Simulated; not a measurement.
# How well the gap of LaBiS2O (P4/nmm) can be computed, part 2 of 2

Wanted: the gap of LaBiS2O (P4/nmm) by functionals, hybrids and G0W0, carried to the basis limit, with what remains uncertain.

Density functionals, hybrids, G0W0, plane waves, PAW. Known limits of the many-body steps: not at the basis limit; f levels unsure; mesh may overstate the screening; no spin-orbit coupling; coarse k mesh.

So far. Step 9 (G0W0, 4×4×2 mesh, 955 empty bands, screening to 150 eV …): Against the run with 4×4×2 mesh, 443 empty bands, screening to 90 eV, PAW set soft_1 files, the gap moves by +0.08 eV.

In doubt: masses and optical values from hybrid runs of this build are listed as unsure (step 11), which bears on the screening that GW takes from such a start.

## 10. G0W0@r2SCAN, 2×2×1 mesh, 443 empty bands, screening to 90 eV, PAW set soft_1 files

A second mesh at equal bands and cutoff isolates the sampling error. Bands and cutoff differ from the step before, so it is read against an earlier run that matches them.

File input.yaml:

```yaml
crystal:
  lattice:
    - [4.0646, 0.0, 0.0]
    - [0.0, 4.0646, 0.0]
    - [0.0, 0.0, 13.8614]
  atoms:
    - { symbol: La, position: [0.5, 0.0, 0.589244592] }
    - { symbol: La, position: [0.0, 0.5, 0.410755408] }
    - { symbol: Bi, position: [0.0, 0.5, 0.8700583546] }
    - { symbol: Bi, position: [0.5, 0.0, 0.1299416454] }
    - { symbol: S, position: [0.5, 0.0, 0.8884344053] }
    - { symbol: S, position: [0.0, 0.5, 0.1115655947] }
    - { symbol: S, position: [0.0, 0.5, 0.6909732264] }
    - { symbol: S, position: [0.5, 0.0, 0.3090267736] }
    - { symbol: O, position: [0.0, 0.0, 0.5] }
    - { symbol: O, position: [0.5, 0.5, 0.5] }
kpoints:
  mp_grid: { grid: [2, 2, 1] }
hamiltonian:
  xc: r2scan
  pseudopotentials: { kind: paw, paw: { folder: soft_1 } }
scf:
  occupations: { method: fixed }
gw:
  n_empty_bands: 443
  ecut_chi: 90
  qp_bands: [v3, c3]
  qp_kpoints: band_edges
  screening: { model: contour_deformation }
```

Run with:

```bash
dft run input.yaml --threads 24 --pin off --max-ram 82944MiB --backend cuda --events-out ev --progress --plain --runs-dir out --devices 1 --max-vram 78GiB
```

Elapsed: 2.9 s, on 1 × NVIDIA GB200 (shared by 2 runs) with 24 threads of Arm Neoverse V2, shared host; peak memory 1.8 GiB; 9 s of CPU time.

Numbers from this step:

```yaml
bands_summed: 487
rpa_eps_infinity_on_this_mesh_eigenvalues: 7.164, 65.28, 65.28
plane_waves_in_the_screening_matrix: 433
g0w0_gap_on_the_mesh: 0.9682 eV
k_of_the_valence_top: 0, -0.5, 0
k_of_the_conduction_bottom: 0, -0.5, 0
starting_gap_on_the_mesh: 1.059 eV
least_direct_g0w0_gap_on_the_computed_points: 0.9682 eV
```

Against the run with 4×4×2 mesh, 443 empty bands, screening to 90 eV, PAW set soft_1 files, the gap moves by −0.33 eV, while the start moved by −0.08 eV.

## 11. G0W0@HSE06, 4×4×2 mesh, 443 empty bands, screening to 90 eV, PAW set soft_1 files

The same correction from a different start measures what one shot leaves open.

This step: G0W0 on HSE06, plane waves, PAW; PAW set soft_1.

input.yaml, as its differences from that of step 10:

```diff
@@ -17,5 +17,5 @@
 kpoints:
-  mp_grid: { grid: [2, 2, 1] }
+  mp_grid: { grid: [4, 4, 2] }
 hamiltonian:
-  xc: r2scan
+  xc: hse06
   pseudopotentials: { kind: paw, paw: { folder: soft_1 } }
```

Elapsed: 37 s, on 1 × NVIDIA GB200 (shared by 2 runs) with 24 threads; peak memory 2.6 GiB; 92 s of CPU time.

Numbers from this step:

```yaml
bands_summed: 487
rpa_eps_infinity_on_this_mesh_eigenvalues: 5.573, 15.42, 15.42
plane_waves_in_the_screening_matrix: 433
g0w0_gap_on_the_mesh: 1.398 eV
k_of_the_valence_top: 0, -0.5, 0
k_of_the_conduction_bottom: 0, -0.5, 0
starting_gap_on_the_mesh: 1.363 eV
least_direct_g0w0_gap_on_the_computed_points: 1.398 eV
```

Against the run with 4×4×2 mesh, 443 empty bands, screening to 90 eV, PAW set soft_1 files on r2SCAN, the gap moves by +0.09 eV, while the start moved by +0.23 eV.

## 12. G0W0@r2SCAN, 4×4×2 mesh, 443 empty bands, screening to 90 eV, plasmon pole, PAW set soft_1 files

A plasmon pole stands in for the full frequency dependence of the screening; this run shows what that costs in accuracy.

This step: G0W0 on r2SCAN, plane waves, PAW; PAW set soft_1.

input.yaml, as its differences from that of step 11:

```diff
@@ -19,3 +19,3 @@
 hamiltonian:
-  xc: hse06
+  xc: r2scan
   pseudopotentials: { kind: paw, paw: { folder: soft_1 } }
@@ -28,2 +28,2 @@
   qp_kpoints: band_edges
-  screening: { model: contour_deformation }
+  screening: { model: godby_needs }
```

Run time: 8.9 s. Hardware: 1 × NVIDIA GB200 (shared by 2 runs) with 24 threads; peak memory 2.9 GiB; 59 s of CPU time.

Numbers from this step:

```yaml
bands_summed: 487
plasmon_pole_fit_frequency: 23.02 eV
rpa_eps_infinity_on_this_mesh_eigenvalues: 6.363, 19.38, 19.38
plane_waves_in_the_screening_matrix: 433
g0w0_gap_on_the_mesh: 1.284 eV
k_of_the_valence_top: 0, -0.5, 0
k_of_the_conduction_bottom: 0, -0.5, 0
starting_gap_on_the_mesh: 1.137 eV
least_direct_g0w0_gap_on_the_computed_points: 1.284 eV
```

Against the run with 4×4×2 mesh, 443 empty bands, screening to 90 eV, PAW set soft_1 files, the gap moves by −0.019 eV.

## 13. The ladder

Times are wall times on 1 × NVIDIA GB200 (shared by 2 runs) with 24 threads of Arm Neoverse V2, shared host, good to a factor of about two. G0W0 rows are gaps on the mesh, lowered by the amount that the mesh misses the start's edges, a rough step that assumes the same correction there.

| level | gap (eV) | least direct gap (eV) | time |
| --- | --- | --- | --- |
| r2SCAN | 1.11 | 1.13 | 4 s |
| r2SCAN+SOC | 0.57 | 0.57 | 3.2 s |
| HSE06 | 1.34 | 1.36 | 12 s |
| G0W0@r2SCAN (156 empty bands) | 1.18 | - | 4.3 s |
| G0W0@r2SCAN (443 empty bands) | 1.27 | - | 8.2 s |
| G0W0@r2SCAN (955 empty bands) | 1.35 | - | 36 s |
| G0W0@r2SCAN (443 empty bands, 2×2×1) | 0.97 | - | 2.9 s |
| G0W0@HSE06 (443 empty bands) | 1.37 | - | 37 s |
| G0W0@r2SCAN (443 empty bands, plasmon pole) | 1.26 | - | 8.9 s |

## 14. Adding up the best estimate

| term | eV | running total (eV) |
| --- | --- | --- |
| G0W0 on the mesh, top rung | 1.382 | 1.382 |
| to the limit, by a line in one over the bands through the two top rungs | +0.075 | 1.457 |
| band edges off the mesh | −0.029 | 1.428 |
| spin-orbit change, from r2SCAN | −0.543 | 0.885 |

Changes that are not added in, each against a run with equal bands and cutoff:

| change | eV |
| --- | --- |
| the coarser 2×2×1 mesh (change of the correction alone) | −0.26 |
| start HSE06 | +0.09 |
| plasmon pole in place of full frequency | −0.02 |

## 15. Summary of results

```json
{
 "r2SCAN gap": "1.11 eV, indirect (only 18 meV under the direct gap)",
 "HSE06": "1.34 eV",
 "G0W0, top rung on the mesh": "1.38 eV",
 "best estimate, G0W0@r2SCAN with spin-orbit change": "0.89 eV",
 "GW settings of the top rung": "4×4×2 mesh, 955 empty bands, screening to 150 eV, PAW set soft_1 files",
 "known limits": "one-shot GW, static lattice; f levels unsure; coarse k mesh"
}
```

In words: The best estimate for G0W0@r2SCAN is 0.89 eV, direct by r2SCAN+SOC, against 0.57 eV at the start (both with spin-orbit coupling). The pair of rungs below gives a limit −0.09 eV away. Of the changes left open the largest, −0.26 eV, comes from the coarser 2×2×1 mesh (change of the correction alone). Among the functionals HSE06 comes nearest: −0.09 eV from the estimate without its spin-orbit term (1.43 eV). The RPA ε∞ on the GW mesh averages 15.0 against 11.5 from perturbation theory, which takes a denser mesh of its own: the GW mesh overstates the screening, which tends to leave the correction low. A spin-orbit term this large, taken from DFT and added afterwards, is rough: it also changes the screening and the orbitals that GW builds on. All runs took 2.3 min, 70 % of it in G0W0. The 4×4×2 mesh is coarse for this cell (its supercell is 16 Å along the shortest edge). The RPA ε∞ on it, from the r2SCAN start, is 6.35 and 19.34; such meshes misread the long-range screening, most where the gap is narrow. Empty 4f levels lie among the conduction bands. Their place in the start is unsure; it enters the screening, and the edge itself where they lie low.

[Paths, hosts, dates, memory and timing lines, banners, echoed tables and standing remarks are left out of the program output.]

[Logs are printed without paths, hosts, clocks, repeated set-up lines and the standing remarks that a program may print on its own settings, such as how far it seeks lower states.]

[Runs of the session that timed out or met a known fault of the program may be left out.]

[Cells called generated may have been cut or substituted from an entry of the Crystallography Open Database or the Materials Project.]

[Hosts, paths, dates, database ids (printed as entryN), source tags and the programs' standing remarks are cut or masked in the printed files.]
